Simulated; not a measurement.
# Charge state 0 of V_F in LiF (Fm-3m), part 2 of 2

How does the lattice of LiF (Fm-3m) respond to V_F at charge 0, and which states lie at the filling edge? The model is a cell of 96 host atoms with 1 F taken out.

Plane-wave PAW DFT, PBEsol; relaxation and single points of a defect supercell.

So far: Starting point; Relaxing the atoms, PBEsol.

### 3. Single point

Level of this step: plane-wave PAW DFT, PBEsol; single point of a neutral defect supercell on the structure relaxed with PBEsol; PAW set soft_1.

The relaxed structure is kept and the sampling changed to a 2×2×2 shifted mesh. This run also reports how far each state near the gap is spread, and the spin density at the nuclei.

The sampling is now a 2×2×2 shifted mesh.

File q0_M1.point/input.yaml:

```yaml
crystal:
  checkpoint: "../q0_M1.relax.run"
  host: checkpoint
basis:
  ecutwfc: 420
  xc_grid: 2
hamiltonian:
  xc: pbesol
  pseudopotentials: { kind: paw, paw: { folder: soft_1 }, xc_functional: pbe }
kpoints:
  mp_grid: { grid: [2, 2, 2], shift: [0.5, 0.5, 0.5] }
magnetization:
  spin_polarized: true
  initial_magnetization: 1
  spin_locking: { lock_magnetization: hard }
scf:
  occupations: { method: fermi_dirac, width: 0.01 }
  max_iter: 60
output:
  forces: true
  eigenvalues: true
  charged_corrections:
    epsilon: 2.09
    static_epsilon: 9.46
    defect_position: [0.5, 0.625, 0.375]
  eigenstates: { localisation: true }
  populations: true
  efg: {}
checkpoint:
  read: "../q0_M1.relax.run"
  write: "../q0_M1.point.run"
  compress: false
  write_wavefunctions: false
  write_every: 100000
```

Started as:

```sh
$ dft run input.yaml --threads 4 --pin off --max-ram 7536MiB --backend cpu --events-out ev --progress --plain --runs-dir out
```

Numbers of over 12 decimals in the logs are rounded to 6 here.

What it wrote:

```text
[...]
crystal.checkpoint: the structure is that of <dir>, a `relax` run, at its step 4: its result, under pbesol at a charge of 0 e; 95 atoms read, 0 with a starting moment; crystal.structure_sha256 for this input is
[...]
Crystal: 95 atoms, lattice volume = 771.801 Å³
Basis set: ecut = 420 eV, 15053 PW (Γ), exchange–correlation on 120×160×160 points (8 copies of the dense FFT grid, shifted against one another)
Bands: 332, of which v1, the nominal top of the filled ones, is band 237 counted from 1 (236 counted from 0)
Symmetry: 1 space group operations
[...]
k-points: 4 of 8 (time reversal used)
[...]
Starting moments: Σ|m| = 1 μB on 95 of 95 sites; this step starts from the density that it was given
[...]
SCF iter   5: F=-47510.292698 eV  HF=-47510.292698 eV  |F-HF|=1.68e-8  |Δ(HF+E_count)|=   2.51e-7  Δρ=1.11e-6 (↑1.10e-6 ↓1.11e-6)  dr2=2.03e-8  dr2_m=1.56e-10  M=1.000 μB ∫|m|=1.011 μB  ethr=2.11e-11  ⟨swp⟩=24.6  Hψ=14574  notcnv=0
SCF 1 converged in 5 iterations: F = -47510.292698 eV  dr2 = 2.03e-8
[...]
SCF converged after 5 iterations
Magnetization: 1.0000 μB (237.0000 up, 236.0000 down)
Absolute magnetization: 1.0102 μB (∫|ρ↑−ρ↓|, with the PAW one-centre terms)
[...]
Per-site moments (μB) at R_I (Å): [(6.488240686411618e-6, 0.824460), (5.7437694741756846e-5, 0.824430), (0.000155079, 0.823568), [... 92 left out ...]
Free energy (F): -47510.292698 eV
[...]
Internal energy: -47510.292698 eV  (E = F + TS)
E sigma→0 (E₀):  -47510.292698 eV
Fermi energy:    7.762123 (↑ 8.558804, ↓ 4.758287) eV
[...]
--- Forces (eV/Å), atoms counted from 1 ---
  atom   1  Li    -0.00273673     0.00340293     0.00167745
  atom   2  F      0.00418489     0.00284603     0.00157137
  [... 17 atoms left out ...]
  atom  20  F      0.00011579    -0.00310628    -0.00132280
  [... 1 atom left out ...]
  atom  22  F     -0.00177500    -0.00363177    -0.00254395
  [... 5 atoms left out ...]
  atom  28  F      0.00078696     0.00186356    -0.00518821
  [... 17 atoms left out ...]
  atom  46  F      0.00163472    -0.00343673     0.00009816
  [... 5 atoms left out ...]
  atom  52  Li     0.00320699    -0.00005737     0.00176364
  [... 5 atoms left out ...]
  atom  58  Li     0.00186846    -0.00036023     0.00066794
  [... 1 atom left out ...]
  atom  60  Li     0.00238627    -0.00119331     0.00494977
  [... 21 atoms left out ...]
  atom  82  Li    -0.00216928    -0.00446485     0.00029132
  [... 1 atom left out ...]
  atom  84  Li     0.00160413     0.00100914    -0.00202642
  [... 5 atoms left out ...]
  atom  90  Li    -0.00137413    -0.00265368     0.00048797
  [... 5 atoms left out ...]
  max |Σ_I F_I| component: 6.85e-6 eV/Å
--- PAW observables at the nuclei: V_zz in 10²¹ V/m², potentials from the cell's mean, atoms counted from 1 ---
  [... 38 lines on atoms farther from the defect left out ...]
  atom  20  F  V_zz =    -0.088063   η = 0.2083   by run symmetry: allowed
            electrostatic potential = -734.612782 V   contact ρ = 3115.058625 e/Å³   contact ρ_s (e/Å³): all electrons +0.209073, valence +0.230127
  [... 2 lines on atoms farther from the defect left out ...]
  atom  22  F  V_zz =    -0.094841   η = 0.5023   by run symmetry: allowed
[...]
atom  28  F  V_zz =    -0.097428   η = 0.5142   by run symmetry: allowed
[...]
atom  46  F  V_zz =    -0.091720   η = 0.2817   by run symmetry: allowed
[...]
atom  52  Li V_zz =    -0.016306   η = 0.0896   by run symmetry: allowed
[...]
atom  58  Li V_zz =    -0.015638   η = 0.0220   by run symmetry: allowed
[...]
atom  60  Li V_zz =    -0.016380   η = 0.0267   by run symmetry: allowed
[...]
atom  82  Li V_zz =    -0.016975   η = 0.0112   by run symmetry: allowed
[...]
atom  84  Li V_zz =    -0.016412   η = 0.1227   by run symmetry: allowed
[...]
atom  90  Li V_zz =    -0.016335   η = 0.0069   by run symmetry: allowed
[...]
--- Band table (eV; the first three rows and the last of 8) ---
[...]
[... further k-points left out ...]
--- Löwdin populations: 95 sites ---
  site symbol       q [e]    m [muB]
     0     Li      2.2209     0.0002
     1      F      7.7198     0.0001
  [... 17 atoms left out ...]
    19      F      7.7226     0.0092
  [... 1 atom left out ...]
    21      F      7.7225     0.0091
  [... 5 atoms left out ...]
    27      F      7.7225     0.0091
  [... 17 atoms left out ...]
    45      F      7.7225     0.0091
  [... 5 atoms left out ...]
    51     Li      2.2959     0.1013
  [... 5 atoms left out ...]
    57     Li      2.2959     0.1013
  [... 1 atom left out ...]
    59     Li      2.2957     0.1011
  [... 21 atoms left out ...]
    81     Li      2.2958     0.1012
  [... 1 atom left out ...]
    83     Li      2.2961     0.1015
  [... 5 atoms left out ...]
    89     Li      2.2960     0.1015
  [... 5 atoms left out ...]
  spilling = 0.006401 (of n_electrons = 473.000000)
```

Run time: 3.9 min. Hardware: 4 threads of Arm Neoverse V1, shared host; peak memory 5.1 GiB.

Under PBEsol at a 2×2×2 shifted mesh the largest force component on this structure is 0.01 eV/Å.

From eigenstates.tsv, first k-point; energies on the run's zero. The participation number counts the atoms that a state is spread over, of 95; bands count from 0.

| spin | band | energy (eV) | occupation | participation | largest share on | share |
| --- | --- | --- | --- | --- | --- | --- |
| down | 230 | 0.757 | 1.00 | 41.3 | F36 | 0.04 |
| down | 231 | 0.781 | 1.00 | 41.5 | F73 | 0.04 |
| down | 232 | 0.796 | 1.00 | 44.1 | F46 | 0.03 |
| down | 233 | 0.832 | 1.00 | 44.4 | F95 | 0.04 |
| down | 234 | 0.846 | 1.00 | 47.7 | F40 | 0.03 |
| down | 235 | 0.870 | 1.00 | 43.9 | F61 | 0.03 |
| down | 236 | 8.641 | 0.00 | 11.7 | Li84 | 0.12 |
| down | 237 | 10.295 | 0.00 | 89.4 | Li1 | 0.02 |
| down | 238 | 11.052 | 0.00 | 87.2 | F20 | 0.02 |
| down | 239 | 11.217 | 0.00 | 67.8 | F46 | 0.04 |
| down | 240 | 11.290 | 0.00 | 65.5 | Li82 | 0.03 |
| up | 231 | 0.776 | 1.00 | 41.3 | F73 | 0.04 |
| up | 232 | 0.792 | 1.00 | 44.1 | F46 | 0.03 |
| up | 233 | 0.828 | 1.00 | 44.0 | F95 | 0.04 |
| up | 234 | 0.844 | 1.00 | 46.9 | F40 | 0.03 |
| up | 235 | 0.868 | 1.00 | 43.0 | F61 | 0.03 |
| up | 236 | 6.857 | 1.00 | 9.7 | Li84 | 0.13 |
| up | 237 | 10.233 | 0.00 | 91.8 | Li1 | 0.01 |
| up | 238 | 10.931 | 0.00 | 61.7 | Li90 | 0.04 |
| up | 239 | 11.032 | 0.00 | 38.9 | Li84 | 0.06 |
| up | 240 | 11.101 | 0.00 | 35.4 | Li60 | 0.08 |
| up | 241 | 11.402 | 0.00 | 67.4 | F87 | 0.03 |

Under PBEsol at the first k-point of a 2×2×2 shifted mesh, the highest filled state is spin up, spread over 10 of 95 atoms, and the lowest empty one, 1.78 eV above it, is spin down, spread over 12 of 95 atoms.

Löwdin populations of the atoms near the centre, and their excess over far atoms of the same element, which can also hold differences between inequivalent host sites (the log counts sites from 0):

| atom | distance from the centre (Å) | electrons | excess |
| --- | --- | --- | --- |
| Li52 | 2.04 | 2.296 | 0.074 |
| Li60 | 2.05 | 2.296 | 0.074 |
| Li58 | 2.05 | 2.296 | 0.075 |
| Li84 | 2.05 | 2.296 | 0.075 |
| Li90 | 2.05 | 2.296 | 0.075 |
| Li82 | 2.05 | 2.296 | 0.074 |
| F20 | 2.84 | 7.723 | 0.003 |
| F22 | 2.84 | 7.723 | 0.003 |

The atoms' spheres hold 0.19 of the 1 μB, none over 0.02 μB.

Contact couplings A = (2/3) μ0 ge μB gN μN ρs / (2S h), for each element's most abundant magnetic isotope:

| atom | isotope | distance from the centre (Å) | contact spin density (e/Å³) | A (MHz) |
| --- | --- | --- | --- | --- |
| F20 | 19F | 2.84 | 0.209 | 130.4 |
| F83 | 19F | 2.85 | 0.209 | 130.3 |
| F46 | 19F | 2.85 | 0.204 | 127.3 |
| F50 | 19F | 2.85 | 0.204 | 127.0 |
| F81 | 19F | 2.85 | 0.204 | 127.0 |
| F57 | 19F | 2.85 | 0.204 | 126.9 |
| F59 | 19F | 2.85 | 0.203 | 126.9 |
| F44 | 19F | 2.85 | 0.203 | 126.6 |
| F28 | 19F | 2.84 | 0.203 | 126.6 |
| F75 | 19F | 2.85 | 0.203 | 126.5 |

From the caveats of place-levels on the PBEsol run of this state at a 2×2×2 shifted mesh, each cut to its opening words:

- charge 0 (1 μB): flagged: stability check not made

### 4. What came out

```yaml
charge: 0
total_moment: 1.00 μB, locked in the input
energy_gained_in_the_first_finished_relaxation_of_this_state_as_set_up: 0.53 eV, from the randomly displaced start
largest_displacement_from_the_ideal_sites: 0.05 Å
atoms_nearest_to_the_centre: Li 2.04, Li 2.05, Li 2.05, Li 2.05, Li 2.05, Li 2.05 Å
highest_filled_state_at_the_first_k_point: spin up, spread over 10 of 95 atoms
lowest_empty_state_at_the_first_k_point: 1.78 eV above it, spin down, spread over 12 of 95 atoms
largest_contact_hyperfine_coupling: 130 MHz (19F, F20)
```

What this shows: At charge 0 the cell relaxes by 0.53 eV from its start (a figure that depends in part on that start) in its first finished relaxation; after the last one (PBEsol) atoms stand up to 0.05 Å from the ideal sites; at the first k-point the highest filled state is spread over 10 of 95 atoms and the lowest empty one lies 1.78 eV above it. place-levels (PBEsol) holds charge 0 at 1 μB, and puts (+1/0) at 6.10 eV and (0/−1) at 7.47 eV above the valence top, with a gap of 9.06 eV. The energy fell by 0.530 eV from the randomly displaced start; against the sites as typed, Li82 ends farthest off, by 0.05 Å, once the mean shift is taken out. Limits: the images are only 8.5 Å apart; PBEsol makes the gap too small and tends to spread out bound carriers.

[Logs are printed without paths, hosts, clocks, repeated set-up lines and the standing remarks that a program may print on its own settings, such as how far it seeks lower states.]

[Hosts, paths, dates, database ids (printed as entryN), source tags and the programs' standing remarks are cut or masked in the printed files.]

[A defect's name tells the site on which it was built; relaxed atoms can leave that site.]

[For some hosts the program warned that the k-mesh of the response run may be too coarse for force constants and the static dielectric constant; such warnings are not shown here.]
